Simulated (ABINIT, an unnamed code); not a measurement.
# BaZrO3 (Pm-3m): response to strain, field and displacements, part 2 of 4

Wanted: the second derivatives of the energy of BaZrO3 (Pm-3m) by strain, field and displacement.

ABINIT 10.8.3; DFT LDA, scalar-relativistic, plane waves, PseudoDojo norm-conserving pseudopotentials.

So far. Step 3 (Relaxation): The volume changes by -2.9 % in this run and stands -2.9 % from the first cell. The relaxed cell has a = 4.150 Å (conventional setting).

## Step 6: Linear response at Γ

The derivative of the wavefunctions by k comes first, since the response to a field is built on it; then the field and the displacements that symmetry doesn't supply are solved at q = 0. Strain perturbations add the elastic tensor; with an inversion centre the piezoelectric one vanishes.

It reads the wavefunctions written in step 4.

The input, dfpt_gamma.abi:

```
ndtset 2

# common to the responses
getwfk_filepath "gso_WFK"
kptopt 2
nqpt 1
qpt 0.0 0.0 0.0
asr 0
chneut 0

# d/dk
rfelfd1 2
rfdir1 1 1 1
iscf1 -3
tolwfr1 1.0d-20

# displacements, field, strain
rfphon2 1
rfatpol2 1 5
rfdir2 1 1 1
rfelfd2 3
getddk2 1
rfstrs2 3
tolvrs2 1.0d-10
prtwf2 0

# basis, mesh and filling
ecut 44.0
ecutsm 3.0
ngkpt 6 6 6
nshiftk 1
shiftk 0.5 0.5 0.5
istwfk *1
occopt 1
nband 20
nstep 100
diemac 9.0
prtebands 0
prtgsr 0
useylm 1

# cell and atoms
acell 7.841826724 7.841826724 7.841826724
rprim 
    1.0 0.0 0.0
    0.0 1.0 0.0
    0.0 0.0 1.0
ntypat 3
znucl 56 40 8
natom 5
typat 1 2 3 3 3
xred 
    0.0 0.0 0.0
    0.5 0.5 0.5
    0.0 0.5 0.5
    0.5 0.0 0.5
    0.5 0.5 0.0
pp_dirpath "./pseudo"
pseudos "Ba.upf, Zr.upf, O.upf"
```

On the command line:

```
$ OMP_NUM_THREADS=1 mpirun -n 16 abinit dfpt_gamma.abi > dfpt_gamma.log
```

Numbers of over 12 decimals in the logs are rounded to 6 here.

dfpt_gamma.abo, the main output file:

```text
[banners, grids, parts of the stress and lines that vanish by symmetry left out]
- input  file    -> dfpt_gamma.abi
- output file    -> dfpt_gamma.abo
- root for input  files -> dfpt_gammai
[...]
DATASET    1 : space group Pm -3 m (#221); Bravais cP (primitive cubic)
[...]
nfft =      110592          nkpt =         108
[...]
DATASET    2 : space group Pm -3 m (#221); Bravais cP (primitive cubic)
[...]
nfft =      110592          nkpt =         108
[...]
== DATASET  1 ==================================================================
[...]
cutoff_energies: {ecut:  44.0, pawecutdg:  -1.0, }
[...]
-  8.00000   6.00000  201201                  znucl, zion, pspdat
[...]
Perturbation : derivative vs k along direction   1
[...]
-ETOT  1  -26.493773081213     -2.649E+01 2.908E-01 0.000E+00
 ETOT  2  -26.664487106555     -1.707E-01 6.551E-03 0.000E+00
 ETOT  3  -26.670073476936     -5.586E-03 3.495E-04 0.000E+00
 ETOT  4  -26.670349459443     -2.760E-04 2.066E-05 0.000E+00
 ETOT  5  -26.670366176587     -1.672E-05 2.224E-06 0.000E+00
[...]
At SCF step   20   max residual=  9.99E-21 < tolwfr=  1.00E-20 =>converged.
[...]
Perturbation : derivative vs k along direction   2
[...]
-ETOT  1  -26.492717967599     -2.649E+01 2.908E-01 0.000E+00
[...]
At SCF step   20   max residual=  9.99E-21 < tolwfr=  1.00E-20 =>converged.
[...]
Perturbation : derivative vs k along direction   3
[...]
-ETOT  1  -26.493773129031     -2.649E+01 2.908E-01 0.000E+00
[...]
At SCF step   20   max residual=  9.99E-21 < tolwfr=  1.00E-20 =>converged.
[...]
1        1       0.7881986120    0.0000000000
     1        2       0.0000000000    0.0000000000
     1        3       0.0000000000    0.0000000000
     2        1       0.0000000000    0.0000000000
     2        2       0.7881986120   -0.0000000000
     2        3       0.0000000000    0.0000000000
     3        1       0.0000000000    0.0000000000
     3        2       0.0000000000    0.0000000000
     3        3       0.7881986120   -0.0000000000
[...]
== DATASET  2 ==================================================================
[...]
cutoff_energies: {ecut:  44.0, pawecutdg:  -1.0, }
[...]
Perturbation : displacement of atom   1   along direction   1
[...]
-ETOT  1   2.895506     -7.971E+02 1.814E+00 1.929E+03
[...]
At SCF step    9       vres2   =  6.93E-11 < tolvrs=  1.00E-10 =>converged.
[...]
Perturbation : displacement of atom   2   along direction   1
[...]
-ETOT  1   9.416767     -2.661E+03 1.218E+01 1.479E+03
[...]
At SCF step   13       vres2   =  1.58E-12 < tolvrs=  1.00E-10 =>converged.
[...]
Perturbation : displacement of atom   3   along direction   1
[...]
-ETOT  1   18.472949404847     -3.767E+03 3.939E+00 1.553E+04
[...]
At SCF step   12       vres2   =  5.43E-12 < tolvrs=  1.00E-10 =>converged.
[...]
Perturbation : displacement of atom   3   along direction   2
[...]
-ETOT  1   7.083251     -3.682E+03 1.404E+00 8.449E+03
[...]
At SCF step   12       vres2   =  3.83E-11 < tolvrs=  1.00E-10 =>converged.
[...]
Perturbation : homogeneous electric field along direction   1
[...]
-ETOT  1  -91.736354526633     -9.174E+01 1.082E+00 7.819E+03
[...]
-ETOT  1   32.855052271093     -9.849E+01 2.887E-01 6.236E+04
[...]
-ETOT  1   32.850111679061     -9.850E+01 2.887E-01 6.236E+04
[...]
-ETOT  1   32.855050853005     -9.849E+01 2.887E-01 6.236E+04
[...]
-ETOT  1   3.193542     -6.017E+01 7.792E-02 6.151E+03
[...]
-ETOT  1   3.194029     -6.017E+01 7.792E-02 6.151E+03
[...]
At SCF step   10       vres2   =  8.07E-11 < tolvrs=  1.00E-10 =>converged.
[...]
-ETOT  1   3.193542     -6.017E+01 7.792E-02 6.151E+03
[...]
ETOT  9   1.464283     -2.723E-10 8.271E-11 2.833E-10
 ETOT 10   1.464283     -1.828E-11 1.102E-11 6.143E-11
 At SCF step   10       vres2   =  6.14E-11 < tolvrs=  1.00E-10 =>converged.
[...]
Dielectric tensor, in cartesian coordinates,
[...]
1    7   1    7         4.8861563682        -0.0000000000
   1    7   2    7        -0.0000000000        -0.0000000000
   1    7   3    7        -0.0000000000        -0.0000000000
   2    7   1    7        -0.0000000000        -0.0000000000
   2    7   2    7         4.8861563682        -0.0000000000
   2    7   3    7        -0.0000000000        -0.0000000000
   3    7   1    7        -0.0000000000        -0.0000000000
   3    7   2    7        -0.0000000000        -0.0000000000
   3    7   3    7         4.8861563682        -0.0000000000
  Effective charges, in cartesian coordinates,
[...]
1    1   1    7         2.7353951961         0.0000000000
   2    1   1    7         0.0000000000         0.0000000000
   3    1   1    7         0.0000000000         0.0000000000
   1    2   1    7         6.1067838072         0.0000000000
   2    2   1    7         0.0000000000         0.0000000000
[...]
Effective charges, in cartesian coordinates,
[...]
Rigid-atom elastic tensor , in cartesian coordinates,
[...]
2    3   1    9        -0.0000000000         0.0000000000
   2    3   2    9        -0.0000000000         0.0000000000
   2    3   3    9        -0.0000000000         0.0000000000
   3    3   1    8         0.0000000000         0.0000000000
   3    3   2    8        -0.0000000000         0.0000000000
   3    3   3    8         0.0000000000         0.0000000000
[...]
Rigid-atom proper piezoelectric tensor, in cartesian coordinates,
[...]
3    7   2    9         0.0000000000         0.0000000000
   3    7   3    9         0.0000000000         0.0000000000
  Phonon wavevector (reduced coordinates) :  0.00000  0.00000  0.00000
 Phonon energies in Hartree :
[...]
Phonon frequencies in cm-1    :
-  4.912600E-01  4.912602E-01  4.912609E-01  9.801186E+01  9.801186E+01
-  9.801186E+01  1.740111E+02  1.740111E+02  1.740111E+02  1.956294E+02
-  1.956294E+02  1.956294E+02  5.245436E+02  5.245436E+02  5.245436E+02
  Phonon at Gamma, with non-analyticity in the
[...]
Phonon energies in Hartree :
[...]
Phonon frequencies in cm-1    :
-  4.912600E-01  4.912602E-01  4.949339E-01  9.801186E+01  9.801186E+01
[...]
Phonon at Gamma, with non-analyticity in the
[...]
Phonon energies in Hartree :
[...]
Phonon frequencies in cm-1    :
[...]
Phonon at Gamma, with non-analyticity in the
[...]
Phonon energies in Hartree :
[...]
Phonon frequencies in cm-1    :
[...]
-  1.377961E+02  1.740111E+02  1.740111E+02  1.740111E+02  1.956294E+02
-  1.956294E+02  3.661355E+02  5.245436E+02  5.245436E+02  7.135648E+02
[...]
fcart2     0.0000000000E+00  0.0000000000E+00  0.0000000000E+00
           strten2     0.0000000000E+00  0.0000000000E+00  0.0000000000E+00
================================================================================
```

Numbers from this step:

```
miss of the charge sum rule                                       : 0.008963 e
largest acoustic frequency at the zone centre before the sum rule : 0.49 cm⁻¹
highest optical zone-centre mode (no LO-TO term)                  : 524.5 cm⁻¹
lowest optical zone-centre mode                                   : 98.01 cm⁻¹
mean high-frequency dielectric constant                           : 4.886
largest Born charge in size (third of the trace)                  : 6.107 e
```

Born charge (rows field, columns displacement), before the sum rule (e), principal values of the symmetric part by kind of site:

```csv
atom,atoms with these values,low,middle,high,mean
Ba1,1,2.74,2.74,2.74,2.74
Zr2,1,6.11,6.11,6.11,6.11
O3,3,-4.79,-2.02,-2.02,-2.94
```

In full for Ba1:

```
2.74 0.00 0.00
0.00 2.74 0.00
0.00 0.00 2.74
```

High-frequency dielectric tensor:

```
4.89 0.00 0.00
0.00 4.89 0.00
0.00 0.00 4.89
```

The acoustic modes at Γ come out as far as 0.5 cm⁻¹ from zero, where they should vanish, a small numerical error; the Born charges miss their sum rule by 0.0090 e, which is good.

## Step 7: Zone-centre analysis

anaddb reads the merged derivatives, imposes the acoustic sum rule and charge neutrality, and adds the LO-TO term along chosen directions. Relaxed-ion constants follow from the clamped ones, the internal strain and the force constants.

The input, anaddb.abi:

```
ddb_filepath "gamma_DDB"
output_file "anaddb.abo"
outdata_prefix "anaddb"
asr 1
chneut 1
enunit 2
eivec 1
nph1l 1
qph1l 0.0 0.0 0.0 1.0
dieflag 3
nph2l 3
qph2l 
    1.0 0.0 0.0 0.0
    0.0 0.0 1.0 0.0
    1.0 1.0 1.0 0.0
elaflag 3
instrflag 1
```

The input, mrgddb.in:

```
gamma_DDB
merged
2
dfpt_gammao_DS2_DDB
gso_DDB
```

On the command line:

```
$ mrgddb < mrgddb.in > mrgddb.log
$ OMP_NUM_THREADS=1 anaddb anaddb.abi > anaddb.log
```

anaddb.abo, the main output file:

```text
[banners, grids, parts of the stress and lines that vanish by symmetry left out]
-outvars_anaddb: echo values of input variables ----------------------

 Flags :
[...]
Dielectric Tensor and Effective Charges
[...]
Effective charge tensors after
[...]
Phonon wavevector (reduced coordinates) :  0.00000  0.00000  0.00000
 Phonon energies in Hartree :
[...]
Phonon energies in meV     :
-  0.000000E+00  0.000000E+00  0.000000E+00  1.215157E+01  1.215157E+01
-  1.215157E+01  2.157428E+01  2.157428E+01  2.157428E+01  2.425484E+01
-  2.425484E+01  2.425484E+01  6.503488E+01  6.503488E+01  6.503488E+01
 Phonon frequencies in cm-1    :
-  0.000000E+00  0.000000E+00  0.000000E+00  9.800903E+01  9.800903E+01
-  9.800903E+01  1.740083E+02  1.740083E+02  1.740083E+02  1.956285E+02
-  1.956285E+02  1.956285E+02  5.245417E+02  5.245417E+02  5.245417E+02
 Phonon frequencies in Thz     :
-  0.000000E+00  0.000000E+00  0.000000E+00  2.938237E+00  2.938237E+00
-  2.938237E+00  5.216639E+00  5.216639E+00  5.216639E+00  5.864794E+00
-  5.864794E+00  5.864794E+00  1.572536E+01  1.572536E+01  1.572536E+01
 Phonon energies in Kelvin  :
-  0.000000E+00  0.000000E+00  0.000000E+00  1.410131E+02  1.410131E+02
-  1.410131E+02  2.503592E+02  2.503592E+02  2.503592E+02  2.814657E+02
-  2.814657E+02  2.814657E+02  7.546984E+02  7.546984E+02  7.546984E+02
[...]
-  1  0.00000000E+00  0.00000000E+00 -1.40842608E-03
-     0.00000000E+00  0.00000000E+00  0.00000000E+00
-  2  0.00000000E+00  0.00000000E+00 -1.40842439E-03
-     0.00000000E+00  0.00000000E+00  0.00000000E+00
-  3  0.00000000E+00  0.00000000E+00 -1.40842329E-03
-     0.00000000E+00  0.00000000E+00  0.00000000E+00
-  4  0.00000000E+00  0.00000000E+00 -1.40842329E-03
-     0.00000000E+00  0.00000000E+00  0.00000000E+00
-  5  0.00000000E+00  0.00000000E+00 -1.40842376E-03
-     0.00000000E+00  0.00000000E+00  0.00000000E+00
[...]
-  1  0.00000000E+00 -1.40842608E-03  0.00000000E+00
-     0.00000000E+00  0.00000000E+00  0.00000000E+00
-  2  0.00000000E+00 -1.40842439E-03  0.00000000E+00
-     0.00000000E+00  0.00000000E+00  0.00000000E+00
-  3  0.00000000E+00 -1.40842329E-03  0.00000000E+00
-     0.00000000E+00  0.00000000E+00  0.00000000E+00
-  4  0.00000000E+00 -1.40842376E-03  0.00000000E+00
-     0.00000000E+00  0.00000000E+00  0.00000000E+00
-  5  0.00000000E+00 -1.40842329E-03  0.00000000E+00
-     0.00000000E+00  0.00000000E+00  0.00000000E+00
[...]
-  1  1.40842608E-03  0.00000000E+00  0.00000000E+00
-     0.00000000E+00  0.00000000E+00  0.00000000E+00
-  2  1.40842439E-03  0.00000000E+00  0.00000000E+00
-     0.00000000E+00  0.00000000E+00  0.00000000E+00
-  3  1.40842376E-03  0.00000000E+00  0.00000000E+00
-     0.00000000E+00  0.00000000E+00  0.00000000E+00
-  4  1.40842329E-03  0.00000000E+00  0.00000000E+00
-     0.00000000E+00  0.00000000E+00  0.00000000E+00
[...]
-  5  1.39251309E-03  0.00000000E+00  0.00000000E+00
-     0.00000000E+00  0.00000000E+00  0.00000000E+00
[...]
-     1          0.000000    -0.000000    -0.000004     0.000004
-     2          0.000000    -0.000004     0.000000     0.000004
[...]
-   1     Real    0.0000E+00  0.0000E+00  0.0000E+00  0.0000E+00  0.0000E+00  0.0000E+00  0.0000E+00
[...]
-   2     Real    0.0000E+00  0.0000E+00  0.0000E+00  0.0000E+00  0.0000E+00  0.0000E+00  0.0000E+00
[...]
-   3     Real    0.0000E+00  0.0000E+00  0.0000E+00  0.0000E+00  0.0000E+00  0.0000E+00  0.0000E+00
[...]
-   4     Real    0.0000E+00  1.4846E-13  2.9868E-04  0.0000E+00 -2.6169E-10  6.6589E-09  2.9868E-04
[...]
-   5     Real    0.0000E+00  2.9868E-04  1.4846E-13  1.6420E-09 -3.6608E-14 -6.6589E-09  2.9868E-04
[...]
-   6     Real    2.9868E-04  0.0000E+00  0.0000E+00 -1.6420E-09  2.6173E-10  0.0000E+00  2.9868E-04
[...]
-   7     Real    0.0000E+00  0.0000E+00  0.0000E+00  0.0000E+00  0.0000E+00  0.0000E+00  0.0000E+00
[...]
-   8     Real    0.0000E+00  0.0000E+00  0.0000E+00  0.0000E+00  0.0000E+00  0.0000E+00  0.0000E+00
[...]
-   9     Real    0.0000E+00  0.0000E+00  0.0000E+00  0.0000E+00  0.0000E+00  0.0000E+00  0.0000E+00
[...]
-  10     Real    0.0000E+00  5.0838E-14  4.9896E-04  1.5722E-14  1.5576E-09  5.0365E-09  4.9896E-04
[...]
-  11     Real    0.0000E+00  4.9896E-04  5.0838E-14 -1.8252E-09  1.8424E-14 -5.0365E-09  4.9896E-04
[...]
-  12     Real    4.9896E-04  0.0000E+00  0.0000E+00  1.8252E-09 -1.5576E-09  0.0000E+00  4.9896E-04
[...]
-  13     Real    0.0000E+00  0.0000E+00  5.2362E-04  0.0000E+00  0.0000E+00  0.0000E+00  5.2362E-04
[...]
-  14     Real    0.0000E+00  5.2362E-04  0.0000E+00 -1.3104E-09  0.0000E+00  0.0000E+00  5.2362E-04
[...]
-  15     Real    5.2362E-04  0.0000E+00  0.0000E+00  1.3104E-09  0.0000E+00  0.0000E+00  5.2362E-04
[...]
Phonon at Gamma, with non-analyticity in the
[...]
Phonon energies in Hartree :
[...]
Phonon energies in meV     :
[...]
Phonon frequencies in cm-1    :
[...]
Phonon frequencies in Thz     :
[...]
Phonon energies in Kelvin  :
[...]
-  1.982832E+02  2.503592E+02  2.503592E+02  2.503592E+02  2.814657E+02
-  2.814657E+02  5.268922E+02  7.546984E+02  7.546984E+02  1.026836E+03
[...]
-  1  0.00000000E+00  0.00000000E+00 -1.40842608E-03
-     0.00000000E+00  0.00000000E+00  0.00000000E+00
-  2  0.00000000E+00  0.00000000E+00 -1.40842439E-03
-     0.00000000E+00  0.00000000E+00  0.00000000E+00
-  3  0.00000000E+00  0.00000000E+00 -1.40842329E-03
-     0.00000000E+00  0.00000000E+00  0.00000000E+00
-  4  0.00000000E+00  0.00000000E+00 -1.40842329E-03
-     0.00000000E+00  0.00000000E+00  0.00000000E+00
-  5  0.00000000E+00  0.00000000E+00 -1.40842376E-03
-     0.00000000E+00  0.00000000E+00  0.00000000E+00
[...]
Phonon at Gamma, with non-analyticity in the
[...]
Phonon energies in Hartree :
[...]
Phonon energies in meV     :
-  0.000000E+00  0.000000E+00  0.000000E+00  1.215157E+01  1.215157E+01
-  1.708672E+01  2.157428E+01  2.157428E+01  2.157428E+01  2.425484E+01
-  2.425484E+01  4.540406E+01  6.503488E+01  6.503488E+01  8.848588E+01
 Phonon frequencies in cm-1    :
-  0.000000E+00  0.000000E+00  0.000000E+00  9.800903E+01  9.800903E+01
[...]
Phonon frequencies in Thz     :
[...]
Phonon energies in Kelvin  :
[...]
Phonon at Gamma, with non-analyticity in the
[...]
Phonon energies in Hartree :
[...]
Phonon energies in meV     :
[...]
Phonon frequencies in cm-1    :
[...]
Phonon frequencies in Thz     :
[...]
Phonon energies in Kelvin  :
[...]
-  1.982832E+02  2.503592E+02  2.503592E+02  2.503592E+02  2.814657E+02
-  2.814657E+02  5.268922E+02  7.546984E+02  7.546984E+02  1.026836E+03
[...]
-  4  1.11882805E-03  2.86701627E-03 -3.84159367E-04
-     0.00000000E+00  0.00000000E+00  0.00000000E+00
-  5  1.11882805E-03 -7.34668687E-04  1.49916714E-03
-     0.00000000E+00  0.00000000E+00  0.00000000E+00
[...]
Direction                     Dielectric constant
[...]
Elastic Tensor (clamped ion) (unit:10^2GP):
[...]
Elastic Tensor (relaxed ion) (unit:10^2GP):
[...]
0.0000000  -0.0000000   0.0000000  -0.0000000   1.1193573   0.0000000
   0.0000000   0.0000000  -0.0000000  -0.0000000   0.0000000   1.1193574
-
```

This step gave:

```yaml
mean_static_dielectric_constant: 62.67
highest_mode_moved_by_the_lo_to_term: 713.7 cm⁻¹
```

No LO-TO term; unit eigenvectors of the mass-weighted matrix, from anaddb's displacements. Modes at Γ, with each element's share of the kinetic energy:

```csv
mode,frequency (cm⁻¹),symmetry,Ba %,Zr %,O %
1,0.0,acoustic,50,33,17
2,0.0,acoustic,50,33,17
3,0.0,acoustic,50,33,17
4,98.0,T1u,42,9,49
5,98.0,T1u,42,9,49
6,98.0,T1u,42,9,49
7,174.0,T2u,0,0,100
8,174.0,T2u,0,0,100
9,174.0,T2u,0,0,100
10,195.6,T1u,8,55,37
11,195.6,T1u,8,55,37
12,195.6,T1u,8,55,37
13,524.5,T1u,0,2,97
14,524.5,T1u,0,2,97
15,524.5,T1u,0,2,97
```

Displacements in mode 6 (98.0 cm⁻¹), the largest set to 1:
```
Ba1  0.49  0.00  0.00
Zr2 -0.28  0.00  0.00
O3  -0.59  0.00  0.00
O4  -1.00  0.00  0.00
O5  -1.00  0.00  0.00
```

Displacements in mode 9 (174.0 cm⁻¹), the largest set to 1:
```
Ba1  0.00  0.00  0.00
Zr2  0.00  0.00  0.00
O3   0.00  0.00  0.00
O4  -1.00  0.00  0.00
O5   1.00  0.00  0.00
```

Trace of the oscillator strength, degenerate modes summed. Lines of the infrared spectrum (strongest = 100):

```csv
position (cm⁻¹),lines merged,"IR intensity, relative"
98,3,57
174,3,0.0
196,3,95
524,3,100
```

Static dielectric tensor (ions relaxed, fixed cell):

```
62.67  0.00  0.00
 0.00 62.67  0.00
 0.00  0.00 62.67
```

C, clamped ions (GPa):

```
350.3  87.3  87.3   0.0   0.0   0.0
 87.3 350.3  87.3   0.0   0.0   0.0
 87.3  87.3 350.3   0.0   0.0   0.0
  0.0   0.0   0.0  89.3   0.0   0.0
  0.0   0.0   0.0   0.0  89.3   0.0
  0.0   0.0   0.0   0.0   0.0  89.3
```

C, relaxed ions (GPa):

```
350.3  87.3  87.3   0.0   0.0   0.0
 87.3 350.3  87.3   0.0   0.0   0.0
 87.3  87.3 350.3   0.0   0.0   0.0
  0.0   0.0   0.0  89.3   0.0   0.0
  0.0   0.0   0.0   0.0  89.3   0.0
  0.0   0.0   0.0   0.0   0.0  89.3
```

The rule moves no optical mode by more than 0.1 cm⁻¹.

(Part 2 of 4 ends here.)

[Host names and launcher messages were left out of these logs when they were recorded.]

[Logs are printed without paths, hosts, clocks, repeated set-up lines and the standing remarks that a program may print on its own settings, such as how far it seeks lower states.]

[Hosts, paths, dates, database ids (printed as entryN), source tags and the programs' standing remarks are cut or masked in the printed files.]
